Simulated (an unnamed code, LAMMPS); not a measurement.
# Glassy 77SiO2-6B2O3-8CaO-8MgO (mol %) (142 atoms): cheaper and dearer calculations compared

One fixed geometry of glassy 77SiO2-6B2O3-8CaO-8MgO (mol %) (142 atoms) is solved on a ladder of settings. A setting counts as converged where the r.m.s. difference of forces stays under 1 % of the r.m.s. force.

Main program and level: unnamed code; Kohn-Sham DFT, PBE, PAW (set soft_2), plane waves.

This is a report of a sequence of runs, with most program output left out.

## 1. The starting structure

The cell holds 142 atoms: 37 Si, 6 B, 4 Ca, 4 Mg and 91 O. Cell: a = 12.289 Å, b = 12.289 Å, c = 12.289 Å, α = 90.0°, β = 90.0°, γ = 90.0°. 142 atoms (37 Si, 6 B, 4 Ca, 4 Mg, 91 O) placed at random at 2.31 g/cm³, melted at 3000 K for 20 ps at fixed volume with the Buckingham and Coulomb pair potential of Guillot and Sator (Geochim. Cosmochim. Acta 71, 1249 (2007)) with the boron terms of Wang et al. (J. Non-Cryst. Solids 498, 294 (2018)). Quenched from 3000 K to 300 K at 300 K/ps and fixed volume, held 10 ps at zero pressure.

Limits known from the start: The quench rate of 300 K/ps is orders of magnitude faster than experiment, which tends to freeze in extra defects. The starting topology of bonds comes from the classical model, and needn't be the one that DFT or experiment would give. Only the Γ point is sampled, in a cell whose shortest periodic width is 12 Å.

## 2. Making the structure

A classical potential makes the cell.

This step: classical MD, Buckingham and Coulomb pair potential of Guillot and Sator (Geochim. Cosmochim. Acta 71, 1249 (2007)) with the boron terms of Wang et al. (J. Non-Cryst. Solids 498, 294 (2018)) (LAMMPS 22 Jul 2025 - Update 4).

Input file in.lmp:

```
# melt-quench of Si37B6Ca4Mg4O91
units metal
atom_style charge
boundary p p p
region box block 0 12.6576 0 12.6576 0 12.6576
create_box 5 box
mass 1 28.0850   # Si
mass 2 10.8100   # B
mass 3 40.0780   # Ca
mass 4 24.3050   # Mg
mass 5 15.9990   # O
create_atoms 1 random 37 896136 NULL overlap 1.5 maxtry 2000
create_atoms 2 random 6 896143 NULL overlap 1.5 maxtry 2000
create_atoms 3 random 4 896150 NULL overlap 1.5 maxtry 2000
create_atoms 4 random 4 896157 NULL overlap 1.5 maxtry 2000
create_atoms 5 random 91 896164 NULL overlap 1.5 maxtry 2000
pair_style buck/coul/long 9.0
pair_coeff * * 0.0 1.0 0.0
pair_coeff 1 5 50306.10 0.161 46.2978   # Si-O
pair_coeff 2 5 206941.81 0.124 35.0018   # B-O
pair_coeff 3 5 155667.70 0.178 42.2597   # Ca-O
pair_coeff 4 5 32652.64 0.178 27.281   # Mg-O
pair_coeff 5 5 9022.79 0.265 85.0921   # O-O
pair_coeff 2 2 484.40 0.35 0.0   # B-B
pair_coeff 1 2 337.70 0.29 0.0   # Si-B
set type 1 charge 1.89
set type 2 charge 1.4175
set type 3 charge 0.945
set type 4 charge 0.945
set type 5 charge -0.945
kspace_style pppm 1.0e-4
neigh_modify delay 0 every 1 check yes
thermo_style custom step time temp pe press density
thermo_modify norm yes
# [... 17 lines left out ...]
fix md all nvt temp 3000 300 0.1
run 9000 post no
unfix md
thermo 3333
fix md all npt temp 300 300 0.1 iso 0 0 1
run 10000 post no
unfix md
write_dump all custom glass.dump id type xs ys zs modify sort id
```

The run is started by

```bash
> lmp -in in.lmp -log none -nocite
```

## 3. Plane-wave single point

This run is the reference for what follows, at a cutoff of 420 eV.

Input file input.yaml:

```yaml
crystal:
  lattice:
    - [12.28925, 0.0, 0.0]
    - [0.0, 12.28925, 0.0]
    - [0.0, 0.0, 12.28925]
  atoms:
    - { symbol: Si, position: [0.2543, 0.22318, 0.41336] }
    - { symbol: Si, position: [0.10512, 0.33772, 0.56197] }
    - { symbol: Si, position: [0.92039, 0.53658, 0.37209] }
    - { symbol: Si, position: [0.03065, 0.31424, 0.12342] }
    - { symbol: Si, position: [0.59587, 0.23413, 0.26288] }
    - { symbol: Si, position: [0.77457, 0.59578, 0.98028] }
    - { symbol: Si, position: [0.09847, 0.06355, 0.8438] }
    - { symbol: Si, position: [0.33179, 0.29298, 0.92719] }
    - { symbol: Si, position: [0.35747, 0.04493, 0.56813] }
    - { symbol: Si, position: [0.16448, 0.04108, 0.3001] }
    - { symbol: Si, position: [0.68207, 0.75812, 0.13686] }
    - { symbol: Si, position: [0.75768, 0.8181, 0.66729] }
    - { symbol: Si, position: [0.10122, 0.33162, 0.8709] }
    - { symbol: Si, position: [0.54786, 0.4251, 6.0e-05] }
    - { symbol: Si, position: [0.54636, 0.01576, 0.38957] }
    - { symbol: Si, position: [0.36945, 0.59686, 0.65467] }
    - { symbol: Si, position: [0.9452, 0.78732, 0.98408] }
    - { symbol: Si, position: [0.15378, 0.65198, 0.3494] }
    - { symbol: Si, position: [0.75129, 0.4135, 0.6242] }
    - { symbol: Si, position: [0.47931, 0.34635, 0.43488] }
    - { symbol: Si, position: [0.66144, 0.19865, 0.71445] }
    - { symbol: Si, position: [0.46956, 0.61973, 0.86335] }
    - { symbol: Si, position: [0.95927, 0.0134, 0.44478] }
    - { symbol: Si, position: [0.77385, 0.97255, 0.05604] }
    - { symbol: Si, position: [0.70447, 0.61987, 0.50618] }
    - { symbol: Si, position: [0.2219, 0.4652, 0.18856] }
    - { symbol: Si, position: [0.28118, 0.63098, 0.02933] }
    - { symbol: Si, position: [0.03984, 0.7134, 0.76578] }
    - { symbol: Si, position: [0.3634, 0.93099, 0.27904] }
    - { symbol: Si, position: [0.47468, 0.59587, 0.41254] }
    - { symbol: Si, position: [0.72671, 0.02887, 0.55009] }
    - { symbol: Si, position: [0.00837, 0.9029, 0.65719] }
    [... 104 atom lines left out ...]
    - { symbol: O, position: [0.88452, 0.85686, 0.67868] }
    - { symbol: O, position: [0.1314, 0.61384, 0.76999] }
    - { symbol: O, position: [0.21947, 0.00855, 0.85657] }
    - { symbol: O, position: [0.40238, 0.07008, 0.69583] }
    - { symbol: O, position: [0.7073, 0.23552, 0.19502] }
    - { symbol: O, position: [0.22172, 0.165, 0.29848] }
kpoints:
  mp_grid: { grid: [1, 1, 1] }
hamiltonian:
  xc: pbe
scf:
  occupations: { method: fixed }
output:
  forces: true
  stress: true
  populations: true
  dos:
    method: { smearing: { sigma: 0.1 } }
    de: 0.1
    projected: { site_lists: { B: [B], Ca: [Ca], Mg: [Mg], O: [O], Si: [Si] } }
  eigenvalues: true
  write_density: true
  write_potential: true
  volumetric_format: npy
  elf: true
```

The run is started by

```bash
> dft run input.yaml --threads 4 --pin off --max-ram 8192MiB --backend cpu --events-out ev --progress --plain --runs-dir out
```

Wall time 36 s (4 threads of Intel Xeon Platinum 8488C (Sapphire Rapids), shared host); peak memory 3 GiB.

Read from the output:

- free energy: -91201.7221 eV
- free energy per atom: -642.2656 eV/atom
- SCF cycles: 9
- pressure: 0.3466 GPa
- r.m.s. force component: 1.084 eV/Å
- longest force: 4.878 eV/Å
- Fermi energy: 4.218 eV
- gap (highest filled to lowest empty level): 3.016 eV
- spilling of the projection: 0.01289

The r.m.s. force component of 1.1 eV/Å and the pressure of 0.35 GPa set the scale for the differences below.

## 4. Charge +1 (smearing 0.025 eV, spin polarised)

One electron is taken out with the atoms held, which probes the frontier levels; spin is allowed. Besides, the occupations change to fermi-dirac smearing of 0.025 eV.

input.yaml, the sections that differ from step 3:

```yaml
total_charge: 1
scf:
  occupations: { method: fermi_dirac, width: 0.025 }
  lower_state_search: "off"
output:
  forces: true
  stress: true
  populations: intrinsic
  dos:
    method: { smearing: { sigma: 0.1 } }
    de: 0.1
    projected: { site_lists: { B: [B], Ca: [Ca], Mg: [Mg], O: [O], Si: [Si] } }
  eigenvalues: true
  write_density: true
  write_potential: true
  volumetric_format: npy
magnetization:
  spin_polarized: true
# crystal, kpoints, hamiltonian: as in step 3
```

It took 2 min on 4 threads; peak memory 5 GiB; 7.8 min of CPU time.

The program notes that spin was on with no starting moments.

Keys that differ from the reference: magnetization.spin_polarized = true, scf.lower_state_search = "off", scf.occupations.method = "fermi_dirac", scf.occupations.width = 0.025 and total_charge = 1.

Forces differ from the reference by 180 meV/Å r.m.s., 17 % of their size. It took 2 min and 44 cycles; the reference's time can't be set against it, since the two runs asked for unlike analyses. The charged cell sits on a uniform background, and 4 levels, counted over both spins, are partly filled, with a moment of 1.00 μB; smearing, self-interaction or a start without moments can each leave the charge so.

Numbers from this run:

* free energy: -91205.5098 eV
* free energy per atom: -642.2923 eV/atom
* SCF cycles: 44
* pressure: 0.6254 GPa
* r.m.s. force component: 1.034 eV/Å
* longest force: 4.235 eV/Å
* Fermi energy: 3.528 eV
* levels partly filled by over 2 per cent: 4
* total moment: 0.9956 μB
* absolute moment: 1.08 μB

Length of the force by element and coordination:

```
element  coordination  atoms  mean length of the force (eV/Å)  spread  least   most
      B           all      6                             2.37   0.555   1.52   3.08
      B             3      5                             2.36   0.608   1.52   3.08
      B             4      1                             2.39       0   2.39   2.39
     Ca           all      4                             1.13   0.568  0.433   1.94
     Ca             4      2                            0.616   0.183  0.433  0.798
     Ca             5      1                             1.35       0   1.35   1.35
     Ca             6      1                             1.94       0   1.94   1.94
     Mg           all      4                             1.01   0.620  0.406   1.85
     Mg             4      3                             1.21   0.601  0.406   1.85
     Mg             5      1                            0.428       0  0.428  0.428
      O           all     91                             1.24   0.693  0.236   3.96
      O             2     70                             1.24   0.744  0.236   3.96
      O             3     21                             1.24   0.486  0.356   2.03
     Si           all     37                             2.23    1.05  0.492   4.24
```

Intrinsic-atomic-orbital charges by element and coordination:

```
element  coordination  atoms  mean charge (e)  spread  least    most
      B           all      6            0.617  0.0326  0.556   0.649
      B             3      5            0.629  0.0192  0.599   0.649
      B             4      1            0.556       0  0.556   0.556
     Ca           all      4             1.78  0.0096   1.77    1.80
     Ca             4      2             1.78  0.0089   1.77    1.79
     Ca             5      1             1.80       0   1.80    1.80
     Ca             6      1             1.78       0   1.78    1.78
     Mg           all      4             1.65  0.0074   1.64    1.66
     Mg             4      3             1.65  0.0085   1.64    1.66
     Mg             5      1             1.65       0   1.65    1.65
      O           all     91           -0.885   0.131  -1.21  -0.644
      O             2     70           -0.866  0.0999  -1.09  -0.644
      O             3     21           -0.949   0.188  -1.21  -0.676
     Si           all     37             1.73  0.0359   1.66    1.80
```

Magnetic moments by element and coordination:

```
element  coordination  atoms  mean moment (μB)  spread    least     most
      B           all      6           -1.0e-4  1.0e-4  -2.0e-4        0
      B             3      5           -1.0e-4  1.0e-4  -2.0e-4        0
      B             4      1           -2.0e-4       0  -2.0e-4  -2.0e-4
     Ca           all      4           -2.0e-4  3.0e-4  -6.0e-4        0
     Ca             4      2                 0       0        0        0
     Ca             5      1           -6.0e-4       0  -6.0e-4  -6.0e-4
     Ca             6      1           -4.0e-4       0  -4.0e-4  -4.0e-4
     Mg           all      4           -2.0e-4  3.0e-4  -6.0e-4        0
     Mg             4      3           -3.0e-4  3.0e-4  -6.0e-4        0
     Mg             5      1                 0       0        0        0
      O           all     91            0.0081  0.0238        0    0.152
      O             2     70              0.01  0.0268        0    0.152
      O             3     21            0.0015  0.0028        0    0.013
     Si           all     37           -1.0e-4  1.0e-4  -6.0e-4        0
```

States in the cell by windows of 1 eV, zero at the Fermi level; the larger projections on atomic orbitals stand beside the total:

```
from (eV)  to (eV)  total up  total down   O p  Si p
      -10       -9       9.9         9.8  13.2   0.9
       -9       -8      12.0        12.0  16.3   1.7
       -8       -7      15.5        15.5  22.3   3.6
       -7       -6      24.9        24.8  37.4   8.3
       -6       -5      18.4        18.4  28.5   5.0
       -5       -4      27.9        27.6  45.6   4.4
       -4       -3      41.3        41.4  72.7   4.5
       -3       -2      49.6        49.4  91.9   2.8
       -2       -1      44.0        43.8  83.6   1.6
       -1        0      27.4        26.2  51.3   0.9
        0        1       0.0         1.9   1.9   0.0
        1        3       0.0         0.0   0.0   0.0
        3        4       1.0         1.0   0.1   0.1
        4        5       3.0         3.0   0.4   0.7
```

Between -26 and -10 eV lie 210 more states.

The stored curve holds about 750 of the 791 electrons; the rest, give or take the few that broadening carries across the Fermi level, lie in deeper levels below its range.

The levels nearest the highest filled one (over half full), pooled over k-points and spins:

```
level less the highest filled one (eV)  occupation
                                -0.153       0.999
                                -0.145       0.999
                                  -0.1       0.992
                               -0.0756       0.978
                               -0.0239        0.85
                                     0       0.685
                                0.0195       0.499
                                  3.82           0
                                  3.82           0
                                  4.52           0
                                  4.52           0
                                  4.78           0
```

Spin density in the bc plane at fractional x = 0.357, with atoms of Si and Ca and Mg and O within 0.2 Å of it.

Ten even steps from '0' (-0.71 × 1e-3 e/Å³) to '9' (7.46 × 1e-3 e/Å³), each cell a mean:
```
00000000000000000000000000000000000
00000000000000000000000000000000000
00000000000000000000000000000000000
00000001000000000000000000000000000
00000011000000000000000000000000000
00000000000000000000000000000000000
11110000000000000000000001100000000
11110000000000000000000014210000000
00000000000000000000000011110000000
00000000000000110000000000000001100
00000000000011111000000000000001100
00000000000011110000000000000000000
00000000111000000000000000000000000
00000001289200000000000000000000000
00000001397210000000000000000000000
00000001374100000000000000000000000
00000001111100000000000000000000000
11110000000000000000000000000000000
16510000000000000000000000000000000
01100000000000000000000000000000000
00000000000000000000000000000000000
00000000000000000000000000000000000
00000001000000000000000000000000000
00000000000000000000000000000000000
```
Columns run along b (12.3 Å), rows up along c (12.3 Å). Atoms in or near the plane, at fractional coordinates: Si at (0.04, 0.57), Si at (0.60, 0.65), Si at (0.93, 0.28), Ca at (0.90, 0.77), Mg at (0.34, 0.69), O at (0.83, 0.20), O at (0.27, 0.39), O at (0.63, 0.91), O at (0.04, 0.21), O at (0.21, 0.83).

Valence density in the bc plane at fractional x = 0.357, with atoms of Si and Ca and Mg and O within 0.2 Å of it. It is the smooth field of the valence electrons, not physical close to the nuclei.

Values in units of 1e0 e/Å³, 13 rows by 16 columns, each cell a mean:
```
0.0 0.0 0.1 0.3 0.3 0.5 0.3 0.1 0.1 1.3 2.4 0.3 0.0 0.0 0.0 0.0
0.0 0.0 0.5 2.5 0.9 0.2 0.1 0.0 0.1 1.6 2.8 0.3 0.0 0.0 0.1 0.0
0.1 0.1 0.8 3.8 1.1 0.1 0.0 0.0 0.0 0.1 0.1 0.1 0.1 1.1 3.7 0.8
0.6 1.2 0.2 0.2 0.5 9.2 1.3 0.2 0.3 0.2 0.6 1.8 0.6 0.8 2.6 0.6
0.6 0.9 0.2 0.0 0.3 4.9 0.7 0.2 0.4 0.2 0.7 1.7 0.5 0.1 0.3 0.4
0.2 0.3 0.2 0.0 0.0 0.1 0.1 0.0 0.1 0.5 0.3 0.1 0.0 0.1 1.0 1.1
0.2 0.3 0.2 0.1 0.2 0.1 0.0 0.0 0.1 0.2 0.1 0.0 0.0 0.0 0.1 0.2
0.1 0.1 0.1 1.0 3.9 0.8 0.1 0.0 0.0 0.1 0.1 0.1 0.0 0.0 0.0 0.1
0.1 0.0 0.1 0.5 1.7 0.4 0.0 0.0 0.0 0.1 0.8 0.6 0.1 0.1 0.2 0.3
1.8 1.0 0.2 0.4 0.1 0.3 0.9 0.2 0.0 0.1 0.3 0.3 0.6 1.9 0.6 0.4
3.2 2.0 2.3 9.5 0.3 1.1 4.0 0.7 0.1 0.3 0.8 0.3 1.4 4.4 0.9 0.4
0.2 0.2 0.2 0.5 0.2 0.2 0.3 0.1 0.1 1.1 3.3 0.5 0.1 0.2 0.1 0.1
0.1 0.1 0.2 0.8 0.5 0.2 0.1 0.0 0.0 0.3 0.6 0.2 0.0 0.0 0.0 0.0
```
Columns run along b (12.3 Å), rows up along c (12.3 Å). Atoms in or near the plane, at fractional coordinates: Si at (0.04, 0.57), Si at (0.60, 0.65), Si at (0.93, 0.28), Ca at (0.90, 0.77), Mg at (0.34, 0.69), O at (0.83, 0.20), O at (0.27, 0.39), O at (0.63, 0.91), O at (0.04, 0.21), O at (0.21, 0.83).

## 5. Functional LDA

LDA has no gradient correction and tends to overbind.

This step: Kohn-Sham DFT, LDA, PAW (set soft_2), plane waves (unnamed code).

input.yaml, the sections that differ from step 4:

```yaml
hamiltonian:
  xc: lda
scf:
  occupations: { method: fixed }
output:
  forces: true
  stress: true
  populations: true
  dos:
    method: { smearing: { sigma: 0.1 } }
    de: 0.1
    projected: { site_lists: { B: [B], Ca: [Ca], Mg: [Mg], O: [O], Si: [Si] } }
  eigenvalues: true
# crystal, kpoints: as in step 4
# total_charge: removed
# magnetization: removed
```

It took 26 s on 4 threads; peak memory 2.8 GiB; 98 s of CPU time.

Forces differ from the reference by 176 meV/Å r.m.s., 16 % of their size; the pressure by -7.1 GPa and the gap by -0.14 eV.

## 6. Cutoff 500 eV

The basis is enlarged, to see how much basis error the reference still holds. It goes from 420 to 500 eV.

This step: Kohn-Sham DFT, PBE, PAW (set soft_2), plane waves (unnamed code).

input.yaml, as its differences from that of step 5:

```diff
@@ -10,3 +10,3 @@
 hamiltonian:
-  xc: lda
+  xc: pbe
 scf:
@@ -18,3 +18,3 @@
   dos:
-    method: { smearing: { sigma: 0.1 } }
+    method: { smearing: { sigma: 0.15 } }
     de: 0.1
@@ -22 +22,3 @@
   eigenvalues: true
+basis:
+  ecutwfc: "500 eV"
```

It took 33 s on 4 threads; peak memory 3.6 GiB; 2.1 min of CPU time.

Forces differ from the reference by 0.68 meV/Å r.m.s., 0.063 % of their size, well within a tolerance of 1 %; the energy by -3.3 meV/atom.

## 7. Functional r2SCAN (500 eV)

The meta-GGA r2SCAN uses the kinetic energy density as well as the density and its gradient. Besides, the cutoff goes from 420 to 500 eV.

This step: Kohn-Sham DFT, r2SCAN, PAW (set soft_2), plane waves (unnamed code).

input.yaml, as its differences from that of step 6:

```diff
@@ -10,3 +10,3 @@
 hamiltonian:
-  xc: pbe
+  xc: r2scan
 scf:
@@ -22,3 +22 @@
   eigenvalues: true
-basis:
-  ecutwfc: "500 eV"
```

It took 57 s on 4 threads; peak memory 5.5 GiB.

Forces differ from the reference by 156 meV/Å r.m.s., 14 % of their size; the pressure by -4.8 GPa and the gap by +0.50 eV. It took 57 s and 10 cycles; the reference's time can't be set against it, since the two runs asked for unlike analyses.

## 8. Changed: accuracy = "high" and scf.n_extra_bands = 8

Changed here: accuracy = "high" and scf.n_extra_bands = 8.

This step: Kohn-Sham DFT, PBE, PAW (set soft_2), plane waves (unnamed code).

input.yaml, the sections that differ from step 7:

```yaml
hamiltonian:
  xc: pbe
scf:
  occupations: { method: fixed }
  n_extra_bands: 8
output:
  forces: true
  stress: true
  populations: true
  dos:
    method: { smearing: { sigma: 0.08 } }
    de: 0.1
    projected: { site_lists: { B: [B], Ca: [Ca], Mg: [Mg], O: [O], Si: [Si] } }
  eigenvalues: true
accuracy: high
# crystal, kpoints: as in step 7
```

The job ended after 26 s (4 threads; peak memory 2.8 GiB).

Forces differ from the reference by 0.013 meV/Å r.m.s., 0.0012 % of their size, well within a tolerance of 1 %.

(Part 1 of 2 ends here.)

[Logs are printed without paths, hosts, clocks, repeated set-up lines and the standing remarks that a program may print on its own settings, such as how far it seeks lower states.]

[Hosts, paths, dates, database ids (printed as entryN), source tags and the programs' standing remarks are cut or masked in the printed files.]
